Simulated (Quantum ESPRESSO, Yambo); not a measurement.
AlAs (F-43m), treated twice.

The structure is cubic, space group F-43m (No. 216). The conventional cell has a = 5.661 Å, b = 5.661 Å, c = 5.661 Å, α = 90.00°, β = 90.00°, γ = 90.00°. Al has 4 As at 2.45 Å nearest. Nearest to As lie 4 Al at 2.45 Å. Farther neighbours are not listed.

```xyz
2
Lattice="0.0000 2.8304 2.8304 2.8304 0.0000 2.8304 2.8304 2.8304 0.0000" Properties=species:S:1:pos:R:3 pbc="T T T"
Al    0.0000    0.0000    0.0000
As    1.4152    1.4152    1.4152
```

The cell and positions come from the Crystallography Open Database and are kept as given unless a step says otherwise.

The first (Yambo, G0W0 on PBE, norm-conserving files, 4×4×4 mesh, 127 bands, screening to 142.9 eV, Godby-Needs plasmon pole) moved the gap on the mesh from 1.44 eV to 2.50 eV.

**Question.** What gap does the second give (Yambo, one-shot COHSEX on PBE, norm-conserving files, 4×4×4 mesh, 127 bands, screening to 142.9 eV, static)?

3.11 eV, that is +0.61 eV from the first. The static limit lacks the factor Z and usually overshoots.

In the one-shot COHSEX run levels were corrected at 2 k points alone, so a gap called «on the mesh» is the least over those, and an edge elsewhere would be missed.

The 4×4×4 mesh is coarse for this cell, which bears on the long-range parts of exchange and screening.

Measured cost of this study's runs, whether or not they are used above (PBE, AlAs, 2 atoms, cutoff 76 Ry), all on 4 MPI ranks of Arm Neoverse V1, shared host:

| program | run | k-mesh | bands | wall time |
| --- | --- | --- | --- | --- |
| Quantum ESPRESSO's pw.x | SCF | 6×6×6 | – | 6 s |
| Quantum ESPRESSO's pw.x | states at fixed density | 4×4×4 | 300 | 28 s |

Each time is that of one step. Some steps read the files of earlier runs, which need not all be listed here.

[Paths, hosts, dates, memory and timing lines, banners, echoed tables and standing remarks are left out of the program output.]

[Logs are printed without paths, hosts, clocks, repeated set-up lines and the standing remarks that a program may print on its own settings, such as how far it seeks lower states.]

[Runs of the session that timed out or met a known fault of the program may be left out.]

[Hosts, paths, dates, database ids (printed as entryN), source tags and the programs' standing remarks are cut or masked in the printed files.]

[This study's Quantum ESPRESSO runs used version 7.5.]
